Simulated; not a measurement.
# Collinear magnetic orders of FeCo3

Aim: find out whether FeCo3 carries moments, and which collinear order costs least.

Method: PBE; plane-wave spin-polarised DFT, collinear, default PAW files, self-consistent single point.

In doubt: warnings of the run leave room for a lower electronic state (step 4), so energies may not be the lowest and differences between runs may mislead.

### 1. Set-up

It takes space group Pm-3m (No. 221, cubic). Conventional cell: a = 3.536 Å, b = 3.536 Å, c = 3.536 Å, α = 90.00°, β = 90.00°, γ = 90.00°. Fe has 12 Co at 2.50 Å nearest. Nearest to Co lie 8 Co at 2.50 Å and 4 Fe at 2.50 Å. Farther neighbours are not listed.

### 2. Run 1 (ferro ++++)

The first start has every moment pointing the same way.

Contents of input.yaml:

```yaml
crystal:
  lattice:
    - [3.53570262, 0.0, 0.0]
    - [0.0, 3.53570262, 0.0]
    - [0.0, 0.0, 3.53570262]
  atoms:
    - { symbol: Fe, position: [0.0, 0.0, 0.0], spin: 2.8 }
    - { symbol: Co, position: [0.5, 0.5, 0.0], spin: 2.0 }
    - { symbol: Co, position: [0.5, 0.0, 0.5], spin: 2.0 }
    - { symbol: Co, position: [0.0, 0.5, 0.5], spin: 2.0 }
magnetization:
  spin_polarized: true
kpoints:
  mp_grid: { grid: [12, 12, 12] }
hamiltonian:
  xc: pbe
scf:
  occupations: { method: fermi_dirac, width: 0.1 }
checkpoint:
  write: ground.run
  compress: false
  write_wavefunctions: false
  write_every: 100000
```

Launch:

```bash
$ dft run input.yaml --threads 2 --pin off --max-ram 5120MiB --backend cpu --events-out ev --progress --plain --runs-dir out
```

Numbers of over 12 decimals in the logs are rounded to 6 here.

Log:

```text
Engine: dft, aarch64-unknown-linux-gnu
Pseudopotentials: kind: paw
Pseudopotential: Fe, paw, valence charge 16, recommended cutoff 420 eV (normal), Fe.paw
Pseudopotential: Co, paw, valence charge 17, recommended cutoff 420 eV (normal), Co.paw
Functional definition: PBE
  parameter kappa = 0.804
  parameter beta = 0.066725
  exchange = pbe_x(kappa = kappa, mu = beta*pi^2/3)
  correlation = pbe_c(beta = beta)
Crystal: 4 atoms, lattice volume = 44.201 Å³
Basis set: ecut = 420 eV, 847 PW (Γ)
Bands: 46, of which v1, the nominal top of the filled ones, is band 34 counted from 1 (33 counted from 0)
Symmetry: 48 space group operations
Space group: Pm-3m (ITA 221), of the structure as read, at distance tolerance 3.5e-5 Å
Magnetic group: BNS 221.92 (UNI 1594), of the structure as read, at distance tolerance 3.5e-5 Å
k-points: 84 of 1728
Non-local potential: Fe, projectors of the file, l = 0: 3, l = 1: 2, l = 2: 3, l = 3: 1
Non-local potential: Co, projectors of the file, l = 0: 3, l = 1: 2, l = 2: 3, l = 3: 1
PAW form: soft (Blöchl's): semilocal exchange-correlation on the pseudo side does not see the compensation charge
PAW one-centre angular grid: Fe, 590 points (default); XC on 64 Gauss nodes
PAW one-centre angular grid: Co, 590 points (default); XC on 64 Gauss nodes
Initial density: superposition of atomic densities (chi_scale 0.1, normalization cell)
Starting moments: Σ|m| = 8.8 μB on 4 of 4 sites
Initial wavefunctions: pseudopotential atomic-orbital guess
Functional: x = pbe(κ = 0.804, μ = 0.219515), c = pbe(β = 0.066725)
SCF iter   1: F=—  HF=-19857.961082 eV  |F-HF|=—  |Δ(HF+E_count)|=         —  Δρ=7.59e-2 (↑7.59e-2 ↓6.41e-2)  dr2=4.71e0  dr2_m=1.97e-1  M=7.244 μB ∫|m|=7.464 μB  β_m=0.30  ethr=3.10e-3  ⟨swp⟩=5.5  Hψ=24675  notcnv=0  defer=163
Mixer restart at iter 1: flushing history
preconditioner: auto → Kerker (q_TF=auto, 2.924 Å⁻¹)  [metal: Δε(μ)=0.008 eV  Ē_g=8.774 eV  σ=0.100 eV  W_gap=0.02  n_scr=18 (ndim 8)  ℏωp=33.0 eV  f_vac=0.000  D(μ)=5.41/eV (n_scr^D=80)]
spin=Collinear: Kerker preconditioning applied to the charge; magnetization (m = ρ↑ − ρ↓) channel mixes plain (no charge-response kernel on spin).
SCF iter   2: F=—  HF=-19856.453014 eV  |F-HF|=—  |Δ(HF+E_count)|=    1.51e0  Δρ=3.26e-2 (↑1.12e-2 ↓3.26e-2)  dr2=3.38e-1  dr2_m=1.38e-1  M=7.676 μB ∫|m|=7.969 μB  β_m=0.34  ethr=3.10e-3  ⟨swp⟩=2.3  Hψ=12891  notcnv=0  defer=426
SCF iter   3: F=—  HF=-19857.425975 eV  |F-HF|=—  |Δ(HF+E_count)|=   9.73e-1  Δρ=1.66e-2 (↑1.66e-2 ↓1.66e-2)  dr2=4.03e-2  dr2_m=8.51e-2  M=7.646 μB ∫|m|=8.013 μB  β_m=0.59  ethr=5.05e-4  ⟨swp⟩=2.0  Hψ=9223  notcnv=0  defer=427
SCF iter   4: F=—  HF=-19858.598611 eV  |F-HF|=—  |Δ(HF+E_count)|=    1.17e0  Δρ=1.64e-2 (↑1.64e-2 ↓1.28e-2)  dr2=1.44e-1  dr2_m=2.79e-2  M=7.506 μB ∫|m|=7.965 μB  β_m=0.80  ethr=6.02e-5  ⟨swp⟩=2.0  Hψ=15199  notcnv=0  defer=429
SCF iter   5: F=—  HF=-19858.954377 eV  |F-HF|=—  |Δ(HF+E_count)|=   3.56e-1  Δρ=1.13e-2 (↑1.13e-2 ↓6.46e-3)  dr2=7.09e-2  dr2_m=8.56e-3  M=7.398 μB ∫|m|=7.923 μB  β_m=0.58  ethr=6.02e-5  ⟨swp⟩=2.0  Hψ=15315  notcnv=0  defer=439
SCF iter   6: F=—  HF=-19858.954188 eV  |F-HF|=—  |Δ(HF+E_count)|=   1.88e-4  Δρ=3.86e-3 (↑3.86e-3 ↓1.88e-3)  dr2=4.55e-3  dr2_m=2.37e-3  M=7.364 μB ∫|m|=7.895 μB  β_m=0.79  ethr=6.02e-5  ⟨swp⟩=2.0  Hψ=13920  notcnv=0  defer=457
SCF iter   7: F=—  HF=-19858.958137 eV  |F-HF|=—  |Δ(HF+E_count)|=   3.95e-3  Δρ=1.25e-3 (↑7.06e-4 ↓1.25e-3)  dr2=1.30e-3  dr2_m=1.09e-4  M=7.359 μB ∫|m|=7.907 μB  β_m=0.79  ethr=6.78e-6  ⟨swp⟩=2.0  Hψ=10522  notcnv=0  defer=457
SCF iter   8: F=—  HF=-19858.957855 eV  |F-HF|=—  |Δ(HF+E_count)|=   2.81e-4  Δρ=4.79e-4 (↑4.79e-4 ↓3.88e-4)  dr2=2.34e-4  dr2_m=7.38e-6  M=7.358 μB ∫|m|=7.905 μB  β_m=0.90  ethr=1.94e-6  ⟨swp⟩=1.6  Hψ=8689  notcnv=0  defer=457
SCF iter   9: F=—  HF=-19858.958038 eV  |F-HF|=—  |Δ(HF+E_count)|=   1.83e-4  Δρ=3.04e-4 (↑1.31e-4 ↓3.04e-4)  dr2=4.20e-5  dr2_m=7.47e-6  M=7.353 μB ∫|m|=7.903 μB  β_m=0.95  ethr=3.50e-7  ⟨swp⟩=2.0  Hψ=10473  notcnv=0  defer=457
SCF iter  10: F=—  HF=-19858.958045 eV  |F-HF|=—  |Δ(HF+E_count)|=   6.24e-6  Δρ=1.55e-4 (↑1.55e-4 ↓9.71e-5)  dr2=1.54e-5  dr2_m=3.70e-7  M=7.352 μB ∫|m|=7.902 μB  β_m=0.97  ethr=6.27e-8  ⟨swp⟩=2.1  Hψ=10688  notcnv=0  defer=457
SCF iter  11: F=—  HF=-19858.958043 eV  |F-HF|=—  |Δ(HF+E_count)|=   1.89e-6  Δρ=3.02e-5 (↑2.18e-5 ↓3.02e-5)  dr2=7.97e-7  dr2_m=3.88e-8  M=7.353 μB ∫|m|=7.903 μB  β_m=0.99  ethr=2.30e-8  ⟨swp⟩=2.0  Hψ=11254  notcnv=0  defer=457
SCF iter  12: F=—  HF=-19858.958043 eV  |F-HF|=—  |Δ(HF+E_count)|=   2.56e-9  Δρ=1.98e-5 (↑5.93e-6 ↓1.98e-5)  dr2=2.22e-7  dr2_m=2.32e-8  M=7.353 μB ∫|m|=7.903 μB  β_m=0.99  ethr=1.19e-9  ⟨swp⟩=2.0  Hψ=9664  notcnv=0  defer=457
SCF iter  13: F=—  HF=-19858.958043 eV  |F-HF|=—  |Δ(HF+E_count)|=   2.72e-9  Δρ=1.13e-6 (↑1.09e-6 ↓1.13e-6)  dr2=1.69e-9  dr2_m=4.92e-11  M=7.353 μB ∫|m|=7.903 μB  β_m=1.00  ethr=3.31e-10  ⟨swp⟩=1.6  Hψ=8964  notcnv=0  defer=457
SCF iter  14: F=-19858.958043 eV  HF=-19858.958043 eV  |F-HF|=1.69e-8  |Δ(HF+E_count)|=  9.17e-10  Δρ=4.98e-6 (↑1.51e-6 ↓4.98e-6)  dr2=1.75e-8  dr2_m=1.31e-9  M=7.353 μB ∫|m|=7.903 μB  ethr=2.53e-12  ⟨swp⟩=1.0  Hψ=21790  notcnv=0
SCF 1 converged in 14 iterations: F = -19858.958043 eV  dr2 = 1.75e-8
  greatest PAW one-centre occupation: 1.002 electrons in one spin orbital (limit 2), on the Fe atom at site 0 (counted from 0), in its partial waves of l = 1
SCF converged after 14 iterations
Magnetization: 7.3529 μB (37.1765 up, 29.8235 down)
Absolute magnetization: 7.9045 μB (∫|ρ↑−ρ↓|, with the PAW one-centre terms)
Spin contamination: 0.1276 ħ² per cell (⟨S²⟩ above its minimum at these occupations)
Per-site moments (μB) at R_I (Å): [(2.599509, 1.031299), (1.663235, 1.031299), (1.663235, 1.031299), (1.663235, 1.031299)]
Free energy (F): -19858.958043 eV
Harris-Foulkes:  -19858.958043 eV  (|F-HF|=1.69e-8)
Internal energy: -19858.816473 eV  (E = F + TS)
E sigma→0 (E₀):  -19858.887258 eV
Entropy (-TS):   -0.141569 eV (-35.392 meV/atom)
Fermi energy:    18.565591 eV
--- Per-component energies (eV) ---
  E_band       = -950.960431
  E_kinetic    = 1710.577067
  E_local      = -10615.906034  (includes V_loc(G=0)·N_el)
  E_nonlocal   = 1582.602533
  E_hartree    = 4452.390421
  E_xc         = -594.642643
  E_vxc        = -767.004199  (∫ρ·V_xc dr)
  E_paw        = -5912.791686  (= ΣΔE_a)
  E_vpaw       = -1766.008430  (= ΣTr[D̂ρ^β])
  E_aug_tail   = 0.001042  (compensation charges beyond the density's cutoff)
  E_ewald      = -10481.047173
  E_smearing   = -0.141569  (= −TS)
  E_closure    = -0.000000  (closes the sum)
  Σ components = -19858.958043   (vs F -19858.958043, Δ=0.00e0)
```

Elapsed: 12 s, on 2 threads of Arm Neoverse V2, shared host; peak memory 0.58 GiB.

Site moment by atom:

```
atom  site moment (μB)
 Fe1              2.60
 Co2              1.66
 Co3              1.66
 Co4              1.66
```

The run ends ferromagnetic, with moments up to 2.60 μB.

### 3. Order 2, typed as ferri +−−−

Opposed moments come next; the k mesh has the same density, so that energies compare.

input.yaml, the sections that differ from step 2:

```yaml
crystal:
  lattice:
    - [3.53570262, 0.0, 0.0]
    - [0.0, 3.53570262, 0.0]
    - [0.0, 0.0, 3.53570262]
  atoms:
    - { symbol: Fe, position: [0.0, 0.0, 0.0], spin: 2.8 }
    - { symbol: Co, position: [0.5, 0.5, 0.0], spin: -2.0 }
    - { symbol: Co, position: [0.5, 0.0, 0.5], spin: -2.0 }
    - { symbol: Co, position: [0.0, 0.5, 0.5], spin: -2.0 }
# magnetization, kpoints, hamiltonian, scf, checkpoint: as in step 2
```

Log:

```text
[...]
Crystal: 4 atoms, lattice volume = 44.201 Å³
Basis set: ecut = 420 eV, 847 PW (Γ)
Bands: 46, of which v1, the nominal top of the filled ones, is band 34 counted from 1 (33 counted from 0)
[... 1 set-up line left out ...]
[...]
k-points: 84 of 1728
[...]
Starting moments: Σ|m| = 8.8 μB on 4 of 4 sites
[...]
SCF iter   1: F=—  HF=-19858.308909 eV  |F-HF|=—  |Δ(HF+E_count)|=         —  Δρ=1.57e-1 (↑9.63e-2 ↓1.57e-1)  dr2=5.53e0  dr2_m=4.75e0  M=-1.264 μB ∫|m|=5.108 μB  β_m=0.30  ethr=3.10e-3  ⟨swp⟩=5.2  Hψ=24664  notcnv=0  defer=262
[...]
SCF iter  18: F=-19858.958043 eV  HF=-19858.958043 eV  |F-HF|=4.92e-9  |Δ(HF+E_count)|=  3.67e-10  Δρ=2.71e-6 (↑7.81e-7 ↓2.71e-6)  dr2=5.30e-9  dr2_m=4.02e-10  M=7.353 μB ∫|m|=7.903 μB  ethr=1.27e-11  ⟨swp⟩=1.0  Hψ=17020  notcnv=0
SCF 1 converged in 18 iterations: F = -19858.958043 eV  dr2 = 5.30e-9
[...]
SCF converged after 18 iterations
Magnetization: 7.3529 μB (37.1765 up, 29.8235 down)
Absolute magnetization: 7.9045 μB (∫|ρ↑−ρ↓|, with the PAW one-centre terms)
[...]
Per-site moments (μB) at R_I (Å): [(2.599482, 1.031299), (1.663250, 1.031299), (1.663250, 1.031299), (1.663250, 1.031299)]
Free energy (F): -19858.958043 eV
[...]
Internal energy: -19858.816475 eV  (E = F + TS)
E sigma→0 (E₀):  -19858.887259 eV
Entropy (-TS):   -0.141567 eV (-35.392 meV/atom)
Fermi energy:    18.565600 eV
[...]
```

Run time: 17 s. Hardware: 2 threads; peak memory 0.59 GiB.

Site moment by atom:

```
atom  site moment (μB)
 Fe1              2.60
 Co2              1.66
 Co3              1.66
 Co4              1.66
```

The run ends ferromagnetic, with moments up to 2.60 μB; some typed moments turned over.

### 4. Start 3: antiferro q=(0,0,1/2) +−−++−+−

Wavevectors q are in fractions of the reciprocal vectors of the first cell as typed.

The cell is doubled to 8 atoms to hold this order.

input.yaml, the sections that differ from step 3:

```yaml
crystal:
  lattice:
    - [3.53570262, 0.0, 0.0]
    - [0.0, 3.53570262, 0.0]
    - [0.0, 0.0, 7.07140524]
  atoms:
    - { symbol: Fe, position: [0.0, 0.0, 0.0], spin: 2.8 }
    - { symbol: Fe, position: [0.0, 0.0, 0.5], spin: -2.8 }
    - { symbol: Co, position: [0.5, 0.5, 0.0], spin: -2.0 }
    - { symbol: Co, position: [0.5, 0.5, 0.5], spin: 2.0 }
    - { symbol: Co, position: [0.5, 0.0, 0.25], spin: 2.0 }
    - { symbol: Co, position: [0.5, 0.0, 0.75], spin: -2.0 }
    - { symbol: Co, position: [0.0, 0.5, 0.25], spin: 2.0 }
    - { symbol: Co, position: [0.0, 0.5, 0.75], spin: -2.0 }
kpoints:
  mp_grid: { grid: [12, 12, 6] }
# magnetization, hamiltonian, scf, checkpoint: as in step 3
```

Log:

```text
[...]
Crystal: 8 atoms, lattice volume = 88.401 Å³
Basis set: ecut = 420 eV, 1699 PW (Γ)
Bands: 91, of which v1, the nominal top of the filled ones, is band 67 counted from 1 (66 counted from 0)
Symmetry: 8 space group operations
[...]
k-points: 112 of 864 (time reversal used)
[...]
Starting moments: Σ|m| = 17.6 μB on 8 of 8 sites
[...]
Per-site moments (μB) at R_I (Å): [(-2.599516, 1.031299), (-2.599494, 1.031299), (-1.663256, 1.031299), (-1.663255, 1.031299), (-1.663237, 1.031299), (-1.663221, 1.031299), (-1.663237, 1.031299), (-1.663221, 1.031299)]
Free energy (F): -39717.916085 eV
[...]
Internal energy: -39717.632948 eV  (E = F + TS)
E sigma→0 (E₀):  -39717.774516 eV
Entropy (-TS):   -0.283137 eV (-35.392 meV/atom)
Fermi energy:    18.565580 eV
[...]
[key lines of the parts left out:]
SCF converged after 16 iterations
Magnetization: -14.7058 μB (59.6471 up, 74.3529 down)
```

Wall time 4.6 min (2 threads); peak memory 1.5 GiB; 9.1 min of CPU time.

Site moment by atom:

```
atom  site moment (μB)
 Fe1             -2.60
 Fe2             -2.60
 Co3             -1.66
 Co4             -1.66
 Co5             -1.66
 Co6             -1.66
 Co7             -1.66
 Co8             -1.66
```

The run ends ferromagnetic, with moments up to 2.60 μB; some typed moments turned over.

### 5. Run 4 (antiferro q=(0,0,1/2) +−−++−−+)

The cell is doubled to 8 atoms to hold this order.

input.yaml, as its differences from that of step 4:

```diff
@@ -12,4 +12,4 @@
     - { symbol: Co, position: [0.5, 0.0, 0.75], spin: -2.0 }
-    - { symbol: Co, position: [0.0, 0.5, 0.25], spin: 2.0 }
-    - { symbol: Co, position: [0.0, 0.5, 0.75], spin: -2.0 }
+    - { symbol: Co, position: [0.0, 0.5, 0.25], spin: -2.0 }
+    - { symbol: Co, position: [0.0, 0.5, 0.75], spin: 2.0 }
 magnetization:
```

Log:

```text
[... 9 set-up lines left out ...]
Crystal: 8 atoms, lattice volume = 88.401 Å³
Basis set: ecut = 420 eV, 1699 PW (Γ)
[...]
SCF 1 converged in 44 iterations: F = -39717.077718 eV  dr2 = 2.63e-8
[...]
Symmetry: 4 space group operations
k-points: 196 of 864 (time reversal used)
[...]
Starting moments: Σ|m| = 17.6 μB on 8 of 8 sites; this step starts from the density that it was given
[...]
the translation (0, 0, 0.5) carries every atom to within crystal.symmetry.tolerance of an atom of its element with the starting moment reversed, but both spin channels are solved: the run starts from a saved state that isn't shown to keep it, or this solve from the single point that its walk made first
```

Run time: 4.9 min. Hardware: 2 threads; peak memory 2.1 GiB.

The run was cut off at the time limit after its SCF loop had closed; no result of it is taken.

### 6. Run 5 (antiferro q=(0,1/2,1/2) +−+−+−+−)

The density is converged from the given moments; the state reached depends on that start.

The cell is doubled to 8 atoms to hold this order.

This run holds the same structure in another cell (b 3.536 → 7.071 Å, c 7.071 → 5.000 Å, α 90.0 → 45.0°).

input.yaml, the sections that differ from step 5:

```yaml
crystal:
  lattice:
    - [3.53570262, 0.0, 0.0]
    - [0.0, 7.07140524, 0.0]
    - [0.0, 3.53570262, 3.53570262]
  atoms:
    - { symbol: Fe, position: [0.0, 0.0, 0.0], spin: 2.8 }
    - { symbol: Fe, position: [0.0, 0.5, 0.0], spin: -2.8 }
    - { symbol: Co, position: [0.5, 0.25, 0.0], spin: 2.0 }
    - { symbol: Co, position: [0.5, 0.75, 0.0], spin: -2.0 }
    - { symbol: Co, position: [0.5, 0.75, 0.5], spin: 2.0 }
    - { symbol: Co, position: [0.5, 0.25, 0.5], spin: -2.0 }
    - { symbol: Co, position: [0.0, 0.0, 0.5], spin: 2.0 }
    - { symbol: Co, position: [0.0, 0.5, 0.5], spin: -2.0 }
kpoints:
  mp_grid: { grid: [12, 6, 12] }
# magnetization, hamiltonian, scf, checkpoint: as in step 5
```

Log:

```text
[...]
Crystal: 8 atoms, lattice volume = 88.401 Å³
Basis set: ecut = 420 eV, 1719 PW (Γ)
Bands: 91, of which v1, the nominal top of the filled ones, is band 67 counted from 1 (66 counted from 0)
[... 1 set-up line left out ...]
[...]
k-points: 175 of 864 (time reversal used)
[...]
Starting moments: Σ|m| = 17.6 μB on 8 of 8 sites
[...]
Per-site moments (μB) at R_I (Å): [(2.388300, 1.031299), (-2.388300, 1.031299), (0.547544, 1.031299), (-0.547544, 1.031299), (0.547544, 1.031299), (-0.547544, 1.031299), (1.078957, 1.031299), (-1.078957, 1.031299)]
Free energy (F): -39716.960556 eV
[...]
Internal energy: -39716.502683 eV  (E = F + TS)
E sigma→0 (E₀):  -39716.731619 eV
Entropy (-TS):   -0.457873 eV (-57.234 meV/atom)
Fermi energy:    18.499473 eV
[...]
[key lines of the parts left out:]
SCF converged after 21 iterations
Magnetization: 0.0000 μB (67.0000 up, 67.0000 down)
```

The job ended after 4.7 min (2 threads; peak memory 2.1 GiB; 9.2 min of CPU time).

The run ends antiferromagnetic, with moments up to 2.39 μB, 119 meV an atom above the first run in free energy.

### 7. The states side by side

Lowest of the starts tried; no proof of the ground state; «order kept» is no where a typed moment turned over or fell under 0.15 μB. Ranking, by row:

```
                     typed order        final state  order kept  energy over the lowest (meV an atom)  energy (meV a magnetic atom)  largest moment (μB)  net moment (μB a cell)  atoms
                      ferri +---      ferromagnetic          no                                     0                             0                2.599                   7.353      4
                      ferro ++++      ferromagnetic         yes                                     0                             0                  2.6                   7.353      4
  antiferro q=(0,0,1/2) +--++-+-      ferromagnetic          no                                     0                             0                  2.6                  -14.71      8
antiferro q=(0,1/2,1/2) +-+-+-+-  antiferromagnetic         yes                                 119.4                         119.4                2.388                       0      8
```

### 8. Summary of results

| Quantity | Value |
| --- | --- |
| lowest state found | ferromagnetic (typed ferri +−−−) |
| largest site moment in that state | 2.60 μB |
| net moment a cell in that state | 7.35 μB |
| next state | antiferromagnetic, 119 meV a magnetic atom higher |

**Reading.** Of the runs that finished, the ferromagnetic state from the start «ferri +−−−» lies lowest, with moments up to 2.60 μB, 119 meV a magnetic atom below the next, an antiferromagnetic state. 2 of 4 starts lost or turned typed moments, so their energies belong to the state reached, not the one typed. Not in the ranking, since the run did not finish: «antiferro q=(0,0,1/2) +−−++−−+».

**Limits.** Only free energies at a smearing of 0.1 eV are compared; with states at the Fermi level the differences shift at zero width. Only the starts of this study were tried, which is no proof of the ground state: further patterns and wavevectors are not in the ranking. The cell is a computed entry of a database, at its computed volume; whether it is the phase that this substance takes at low temperature was not checked, so the results belong to this structure alone.

[Logs and program files are shortened in this print: banners, set-up blocks, solver, clock and traceback lines can be left out without a mark of their own.]

[Logs are printed without paths, hosts, clocks, repeated set-up lines and the standing remarks that a program may print on its own settings, such as how far it seeks lower states.]

[Hosts, paths, dates, database ids (printed as entryN), source tags and the programs' standing remarks are cut or masked in the printed files.]

[Where a cell is said to come from a database of computed structures, the database is the Materials Project.]
